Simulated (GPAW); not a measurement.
# BaTiO3: convergence and level of theory in optics

Aim: to see which settings the spectrum of BaTiO3 depends on, and what each costs. The cell comes from an older database entry, whose edges can differ from later determinations, mostly by under a per cent.

Method: DFT, LDA, plane-wave PAW (GPAW data sets), scalar-relativistic, RPA, optical limit, in GPAW 26.7.0.

Most raw output is cut from this account.

The database entry behind the starting cell differs from later determinations by our own check (c/a about 0.6 % short), so it need not match the best structure at ambient conditions.

### Step 1. Starting point

Symmetry: P4mm, No. 99, tetragonal system. Conventional cell: a = 4.000 Å, b = 4.000 Å, c = 4.018 Å, α = 90.00°, β = 90.00°, γ = 90.00°. Ba has 12 O at 2.79 to 2.88 Å nearest. Ti has 6 O at 1.89 to 2.13 Å nearest. Nearest to O lie 2 Ti at 2.00 Å and 4 Ba at 2.79 to 2.88 Å. O has 2 Ti at 1.89 to 2.13 Å and 4 Ba at 2.83 Å nearest. Farther neighbours and most contacts between anions are not listed.

### Step 2. Ground state

First the ground state: is it a metal or has it a gap?

This step: DFT, LDA, plane-wave PAW (GPAW data sets), scalar-relativistic, ground state (GPAW 26.7.0).

The input, gs.py:

```python
from ase import Atoms
from ase.dft.bandgap import bandgap
from gpaw import GPAW, PW, FermiDirac

atoms = Atoms(['Ba', 'Ti', 'O', 'O', 'O'],
              cell=[[3.999800000000, 0.000000000000, 0.000000000000],
                    [0.000000000000, 3.999800000000, 0.000000000000],
                    [0.000000000000, 0.000000000000, 4.018000000000]],
              scaled_positions=[[0.000000000000, 0.000000000000, 0.000000000000],
                                [0.500000000000, 0.500000000000, 0.490000000000],
                                [0.000000000000, 0.500000000000, 0.517000000000],
                                [0.500000000000, 0.000000000000, 0.517000000000],
                                [0.500000000000, 0.500000000000, 0.019000000000]],
              pbc=[True, True, True])
atoms.calc = GPAW(mode=PW(500), xc='LDA', kpts={'size': (6, 6, 6), 'gamma': True},
                  occupations=FermiDirac(0.05), maxiter=150, txt='gs.txt')
print('energy (eV)', atoms.get_potential_energy())
print('Fermi level (eV)', atoms.calc.get_fermi_level())
print('valence electrons', atoms.calc.get_number_of_electrons())
print('gap (eV)', bandgap(atoms.calc, output=None)[0])
print('direct gap (eV)', bandgap(atoms.calc, direct=True, output=None)[0])
atoms.calc.write('gs.gpw')
```

On the command line:

```
OMP_NUM_THREADS=1 python gs.py
```

Wall time 33 s (1 thread of Intel Xeon 6975P-C (Granite Rapids), shared host); peak memory 0.19 GiB.

Numbers from this step:

| Item | Value |
| --- | --- |
| energy | -42.41 eV |
| Fermi energy | 8.190 eV |
| gap on the k-mesh | 1.723 eV |
| direct gap on the mesh | 2.002 eV |
| electrons | 40 |

There is a gap, 1.72 eV on this mesh (points off the mesh can give less), so no carriers' term is needed.

### Step 3. Bands for the response

At the fixed density, many empty bands are solved on the mesh of the response, since the spectrum sums over them.

This step: DFT, LDA, plane-wave PAW (GPAW data sets), scalar-relativistic, bands at fixed density (GPAW 26.7.0).

The input, nscf.py:

```python
from ase.dft.bandgap import bandgap
from gpaw import GPAW, FermiDirac

calc = GPAW('gs.gpw').fixed_density(kpts={'size': (8, 8, 8), 'gamma': True}, nbands=49, convergence={'bands': 43},
                                    occupations=FermiDirac(0.001), txt='nscf.txt')
print('gap (eV)', bandgap(calc, output=None)[0])
print('direct gap (eV)', bandgap(calc, direct=True, output=None)[0])
print('top band over the Fermi level (eV)', min(calc.get_eigenvalues(kpt=k)[42] for k in range(len(calc.get_ibz_k_points()))) - calc.get_fermi_level())
calc.write('full.gpw', mode='all')
```

On the command line:

```
OMP_NUM_THREADS=1 python nscf.py
```

It took 76 s on 1 thread; peak memory 0.3 GiB.

### Step 4. Dielectric function, RPA

Local fields let the induced charge screen the field inside the cell, which as a rule lowers ε, most along directions where the density is uneven.

This step: DFT, LDA, plane-wave PAW (GPAW data sets), scalar-relativistic, RPA, optical limit (GPAW 26.7.0).

The input, df.py:

```python
from gpaw.response.df import DielectricFunction

df = DielectricFunction('full.gpw', frequencies={'type': 'nonlinear', 'domega0': 0.03, 'omega2': 8},
                        ecut=80,
                        eta=0.1,
                        nbands=43,
                        txt='df.txt')
for direction in ['x', 'z']:
    df.get_dielectric_function(xc='RPA', direction=direction, filename=f'df_{direction}.csv')
```

On the command line:

```
OMP_NUM_THREADS=1 python df.py
```

It took 26 s on 1 thread; peak memory 0.5 GiB.

Numbers from this step:

* electronic dielectric constant ε∞, mean over x, y and z (by symmetry where fewer were run): 5.955
* main peak of Im epsilon, first axis: 4.037 eV

The Im ε has structure finer than the step of the table below, so its rows give means over 0.5 eV, whole bins alone (the curve runs from 0 to 15.0 eV). Peaks (eV: height): E ∥ x 4.02: 8.06, 7.27: 5.08, 9.02: 4.91; E ∥ z 4.02: 6.96, 6.39: 4.06, 7.27: 5.68, 9.02: 5.53, 10.45: 4.31.

Values under the direct gap are tails of Lorentzian lines. Im ε against photon energy; means over each step:

```csv
photon energy (eV),E ∥ x,E ∥ z
0.5,0.0246,0.0176
1.0,0.0577,0.0394
1.5,0.126,0.0741
2.0,0.553,0.181
2.5,1.85,0.777
3.0,3.49,1.97
3.5,5.02,4.06
4.0,7.13,6.20
4.5,5.67,5.70
5.0,3.70,4.17
5.5,2.79,3.29
6.0,2.98,3.08
6.5,3.25,3.59
7.0,4.34,4.56
7.5,4.44,5.00
8.0,3.91,4.22
8.5,4.38,4.69
9.0,4.63,5.01
9.5,3.72,3.88
10.0,3.76,3.73
10.5,3.75,3.61
11.0,2.74,2.70
11.5,2.54,2.48
12.0,1.87,1.91
12.5,1.33,1.35
13.0,0.954,0.960
13.5,0.852,0.865
14.0,0.895,0.896
14.5,1.07,1.17
```

### Step 5. Bootstrap kernel with scissors of 0.5 eV

A long-range kernel whose strength is iterated with ε.

This step: DFT, LDA, plane-wave PAW (GPAW data sets), scalar-relativistic, linear-response TDDFT with the bootstrap kernel, optical limit (GPAW 26.7.0).

The input, df.py:

```python
from gpaw.response.df import DielectricFunction

df = DielectricFunction('full.gpw', frequencies={'type': 'nonlinear', 'domega0': 0.03, 'omega2': 8},
                        ecut=80,
                        eta=0.1,
                        nbands=43,
                        eshift=0.5,
                        txt='df.txt')
for direction in ['x']:
    df.get_dielectric_function(xc='Bootstrap', direction=direction, filename=f'df_{direction}.csv')
```

On the command line:

```
OMP_NUM_THREADS=1 python df.py
```

The job ended after 24 s (1 thread; peak memory 0.5 GiB).

Numbers from this step:

| Quantity | Value |
| --- | --- |
| electronic dielectric constant ε∞ along x | 6.474 |
| main peak of Im epsilon, first axis | 4.465 eV |

The Im ε has structure finer than the step of the table below, so its rows give means over 0.5 eV, whole bins alone (the curve runs from 0 to 15.0 eV). Peaks (eV: height): base run 4.02: 8.06, 7.27: 5.08, 9.02: 4.91; bootstrap kernel with scissors of 0.5 eV 3.94: 8.46, 4.47: 10.3, 7.73: 5.58.

The runs together. The Im ε by photon energy; means over each step:

```csv
photon energy (eV),base run,bootstrap kernel with scissors of 0.5 eV
0.5,0.0246,0.0227
1.0,0.0577,0.0507
1.5,0.126,0.0946
2.0,0.553,0.197
2.5,1.85,0.885
3.0,3.49,3.11
3.5,5.02,5.60
4.0,7.13,7.46
4.5,5.67,9.13
5.0,3.70,5.80
5.5,2.79,3.94
6.0,2.98,3.05
6.5,3.25,3.46
7.0,4.34,3.80
7.5,4.44,5.03
8.0,3.91,4.67
8.5,4.38,4.23
9.0,4.63,4.56
9.5,3.72,4.57
10.0,3.76,3.63
10.5,3.75,3.60
11.0,2.74,3.46
11.5,2.54,2.52
12.0,1.87,2.32
12.5,1.33,1.69
13.0,0.954,1.23
13.5,0.852,0.903
14.0,0.895,0.828
14.5,1.07,0.888
```

ε∞ along x goes from 6.09 to 6.47 and the main peak goes from 4.04 to 4.46 eV, at about the same cost with the bands' step included (this step alone took 24 s, against 26 s). Kernel and scissors change together here, so their effects are mixed. The two runs hold different numbers of directions, so their times don't compare closely.

### Step 6. Local-field cutoff, 15 eV

Local fields come from the short-wavelength part of the response; the cutoff sets how many plane waves describe it.

This step: DFT, LDA, plane-wave PAW (GPAW data sets), scalar-relativistic, RPA, optical limit (GPAW 26.7.0).

The input, df.py:

```python
from gpaw.response.df import DielectricFunction

df = DielectricFunction('full.gpw', frequencies={'type': 'nonlinear', 'domega0': 0.03, 'omega2': 8},
                        ecut=15,
                        eta=0.1,
                        nbands=43,
                        txt='df.txt')
for direction in ['z']:
    df.get_dielectric_function(xc='RPA', direction=direction, filename=f'df_{direction}.csv')
```

On the command line:

```
OMP_NUM_THREADS=1 python df.py
```

Run time: 19 s. Hardware: 1 thread; peak memory 0.3 GiB.

This step gave:

* main peak of Im epsilon, E along z: 4.014 eV
* electronic dielectric constant ε∞ along z: 5.997

The local-field cutoff is low, so local fields may not be converged.

The Im ε has structure finer than the step of the table below, so its rows give means over 0.5 eV, whole bins alone (the curve runs from 0 to 15.0 eV). Peaks (eV: height): base run 4.02: 6.96, 6.39: 4.06, 7.27: 5.68, 9.02: 5.53, 10.45: 4.31; local-field cutoff, 15 eV 4.02: 7.49, 6.39: 4.23, 7.27: 5.75, 9.02: 5.82, 10.38: 4.80.

The runs together. The Im ε by photon energy; means over each step:

```csv
photon energy (eV),base run,"local-field cutoff, 15 eV"
0.5,0.0176,0.0190
1.0,0.0394,0.0426
1.5,0.0741,0.0809
2.0,0.181,0.203
2.5,0.777,0.889
3.0,1.97,2.22
3.5,4.06,4.50
4.0,6.20,6.69
4.5,5.70,5.87
5.0,4.17,4.06
5.5,3.29,3.26
6.0,3.08,3.14
6.5,3.59,3.73
7.0,4.56,4.68
7.5,5.00,4.95
8.0,4.22,4.26
8.5,4.69,4.87
9.0,5.01,5.24
9.5,3.88,4.19
10.0,3.73,4.10
10.5,3.61,3.98
11.0,2.70,3.00
11.5,2.48,2.68
12.0,1.91,2.04
12.5,1.35,1.45
13.0,0.960,1.07
13.5,0.865,0.977
14.0,0.896,0.969
14.5,1.17,1.21
```

ε∞ along z goes from 5.69 to 6.00 and the main peak along z goes from 4.03 to 4.01 eV, at about the same cost with the bands' step included (this step alone took 19 s, against 26 s). The two runs hold different numbers of directions, so their times don't compare closely.

### Step 7. ALDA kernel

ALDA on top of RPA lets exchange and correlation respond too.

This step: DFT, LDA, plane-wave PAW (GPAW data sets), scalar-relativistic, linear-response TDDFT with the ALDA kernel, optical limit (GPAW 26.7.0).

The input, df.py:

```python
from gpaw.response.df import DielectricFunction

df = DielectricFunction('full.gpw', frequencies={'type': 'nonlinear', 'domega0': 0.03, 'omega2': 8},
                        ecut=80,
                        eta=0.1,
                        nbands=43,
                        txt='df.txt')
for direction in ['x']:
    df.get_dielectric_function(xc='ALDA', direction=direction, filename=f'df_{direction}.csv')
```

On the command line:

```
OMP_NUM_THREADS=1 python df.py
```

The job ended after 33 s (1 thread; peak memory 1.4 GiB).

Read-outs, printed or worked out from the files:

| Property | Result |
| --- | --- |
| electronic dielectric constant ε∞ along x | 6.212 |
| main peak of Im epsilon, first axis | 4.031 eV |

The Im ε has structure finer than the step of the table below, so its rows give means over 0.5 eV, whole bins alone (the curve runs from 0 to 15.0 eV). Peaks (eV: height): base run 4.02: 8.06, 7.27: 5.08, 9.02: 4.91; ALDA kernel 4.02: 8.34, 7.27: 5.34, 8.27: 5.19.

The runs together. The Im ε by photon energy; means over each step:

```csv
photon energy (eV),base run,ALDA kernel
0.5,0.0246,0.0253
1.0,0.0577,0.0593
1.5,0.126,0.130
2.0,0.553,0.567
2.5,1.85,1.91
3.0,3.49,3.60
3.5,5.02,5.21
4.0,7.13,7.39
4.5,5.67,5.70
5.0,3.70,3.69
5.5,2.79,2.75
6.0,2.98,3.00
6.5,3.25,3.39
7.0,4.34,4.59
7.5,4.44,4.69
8.0,3.91,4.29
8.5,4.38,4.70
9.0,4.63,4.74
9.5,3.72,3.75
10.0,3.76,3.80
10.5,3.75,3.64
11.0,2.74,2.63
11.5,2.54,2.39
12.0,1.87,1.74
12.5,1.33,1.27
13.0,0.954,0.939
13.5,0.852,0.870
14.0,0.895,0.929
14.5,1.07,1.10
```

ε∞ along x goes from 6.09 to 6.21 and the main peak hardly moves (4.037 to 4.031 eV), at about the same cost with the bands' step included (this step alone took 33 s, against 26 s). The two runs hold different numbers of directions, so their times don't compare closely.

### Step 8. Coarser mesh, 6×6×6

A change of the response mesh tests the sum over the zone.

This step: DFT, LDA, plane-wave PAW (GPAW data sets), scalar-relativistic, bands at fixed density (GPAW 26.7.0).

nscf.py, as its differences from that of step 3:

```diff
@@ -3,3 +3,3 @@
 
-calc = GPAW('gs.gpw').fixed_density(kpts={'size': (8, 8, 8), 'gamma': True}, nbands=49, convergence={'bands': 43},
+calc = GPAW('gs.gpw').fixed_density(kpts={'size': (6, 6, 6), 'gamma': True}, nbands=49, convergence={'bands': 43},
                                     occupations=FermiDirac(0.001), txt='nscf.txt')
```

On the command line:

```
OMP_NUM_THREADS=1 python nscf.py
```

Wall time 50 s (1 thread); peak memory 0.23 GiB.

Against step 3 (now k-mesh 6×6×6), the gap on the k-mesh stays at 1.72 eV.

### Step 9. Dielectric function on the coarser mesh, 6×6×6

This step: DFT, LDA, plane-wave PAW (GPAW data sets), scalar-relativistic, RPA, optical limit (GPAW 26.7.0).

df.py, as its differences from that of step 7:

```diff
@@ -8,2 +8,2 @@
 for direction in ['x']:
-    df.get_dielectric_function(xc='ALDA', direction=direction, filename=f'df_{direction}.csv')
+    df.get_dielectric_function(xc='RPA', direction=direction, filename=f'df_{direction}.csv')
```

On the command line:

```
OMP_NUM_THREADS=1 python df.py
```

Elapsed: 16 s, on 1 thread; peak memory 0.49 GiB.

This step gave:

```
electronic dielectric constant ε∞ along x : 6.084
```

The sum runs over mesh points 0.26 Å⁻¹ apart with no interpolation, so peaks are partly noise of the mesh and static values carry its error.

The Im ε has structure finer than the step of the table below, so its rows give means over 0.5 eV, whole bins alone (the curve runs from 0 to 15.0 eV). Peaks (eV: height): base run 4.02: 8.06, 7.27: 5.08, 9.02: 4.91; dielectric function on the coarser mesh, 6×6×6 3.64: 7.15, 4.29: 7.40, 5.51: 4.01, 6.87: 4.36, 8.33: 6.09, 10.10: 4.58.

The runs together. Im ε against photon energy; means over each step:

```csv
photon energy (eV),base run,"dielectric function on the coarser mesh, 6×6×6"
0.5,0.0246,0.0249
1.0,0.0577,0.0591
1.5,0.126,0.138
2.0,0.553,0.780
2.5,1.85,1.53
3.0,3.49,3.19
3.5,5.02,5.67
4.0,7.13,6.57
4.5,5.67,6.10
5.0,3.70,3.45
5.5,2.79,3.36
6.0,2.98,2.59
6.5,3.25,3.43
7.0,4.34,4.01
7.5,4.44,3.70
8.0,3.91,4.60
8.5,4.38,5.03
9.0,4.63,4.06
9.5,3.72,3.61
10.0,3.76,4.07
10.5,3.75,3.29
11.0,2.74,3.22
11.5,2.54,2.42
12.0,1.87,1.85
12.5,1.33,1.19
13.0,0.954,1.02
13.5,0.852,0.901
14.0,0.895,0.949
14.5,1.07,1.04
```

ε∞ along x hardly moves (6.085 to 6.084), in 65 % of the base run's time with the bands' step included (this step alone took 16 s, against 26 s). The two runs hold different numbers of directions, so their times don't compare closely.

### Step 10. Cost and result

Missteps, static runs and runs along another axis are left out of this table.

Times include the step that made the bands; memory is that of the last step alone.

Times are for 1 thread of Intel Xeon 6975P-C (Granite Rapids), shared host. The runs compared:

```csv
no.,run,electronic dielectric constant ε∞ along x,time,memory (GiB)
1,"dielectric function, RPA",6.085,1.7 min,0.5
2,bootstrap kernel with scissors of 0.5 eV,6.474,99 s,0.5
3,ALDA kernel,6.212,1.8 min,1.4
4,"dielectric function on the coarser mesh, 6×6×6 (k not converged)",6.084,66 s,0.49
```

### Step 11. What came out

```yaml
electronic_dielectric_constant_eps_infinity_mean_over_x_y_and_z_by_symmetry_where_fewer_were_run_rpa: 5.95
main_peak_of_im_epsilon_first_axis: 4.04 eV
```

What this shows: ε∞ moves most in “bootstrap kernel with scissors of 0.5 eV, E ∥ x” (+6 %), “local-field cutoff, 15 eV, E ∥ z” (+5 %) and “ALDA kernel, E ∥ x” (+2 %). It changes by under 1 % in “dielectric function on the coarser mesh, 6×6×6, E ∥ x”. On the mesh the gap is 1.72 eV and the least direct gap 2.00 eV, so on this mesh the band edges lie at different points. Across the runs of step 10 the electronic dielectric constant ε∞ along x runs from 6.08 (dielectric function on the coarser mesh, 6×6×6 (k not converged)) to 6.47 (bootstrap kernel with scissors of 0.5 eV), while the wall time spans a factor of 1.6. In the base spectrum excitons and phonon-assisted transitions are missing; LDA gaps are as a rule too small, which pulls the onset down and ε∞ up. Long-range and bootstrap kernels model the attraction of electron and hole only roughly. Spin-orbit coupling is left out although heavy atoms are present. The sum runs over mesh points, so small or evenly spaced maxima can still be ripples of the mesh. In this version of GPAW the matrix elements of the optical limit are incomplete, which can lower ε − 1 by up to a tenth where first-row anions or d states rule, and shift it by more in d metals.

[Machine, clock and banner lines and Python warnings are left out of the logs.]

[Logs are printed without paths, hosts, clocks, repeated set-up lines and the standing remarks that a program may print on its own settings, such as how far it seeks lower states.]

[Hosts, paths, dates, database ids (printed as entryN), source tags and the programs' standing remarks are cut or masked in the printed files.]
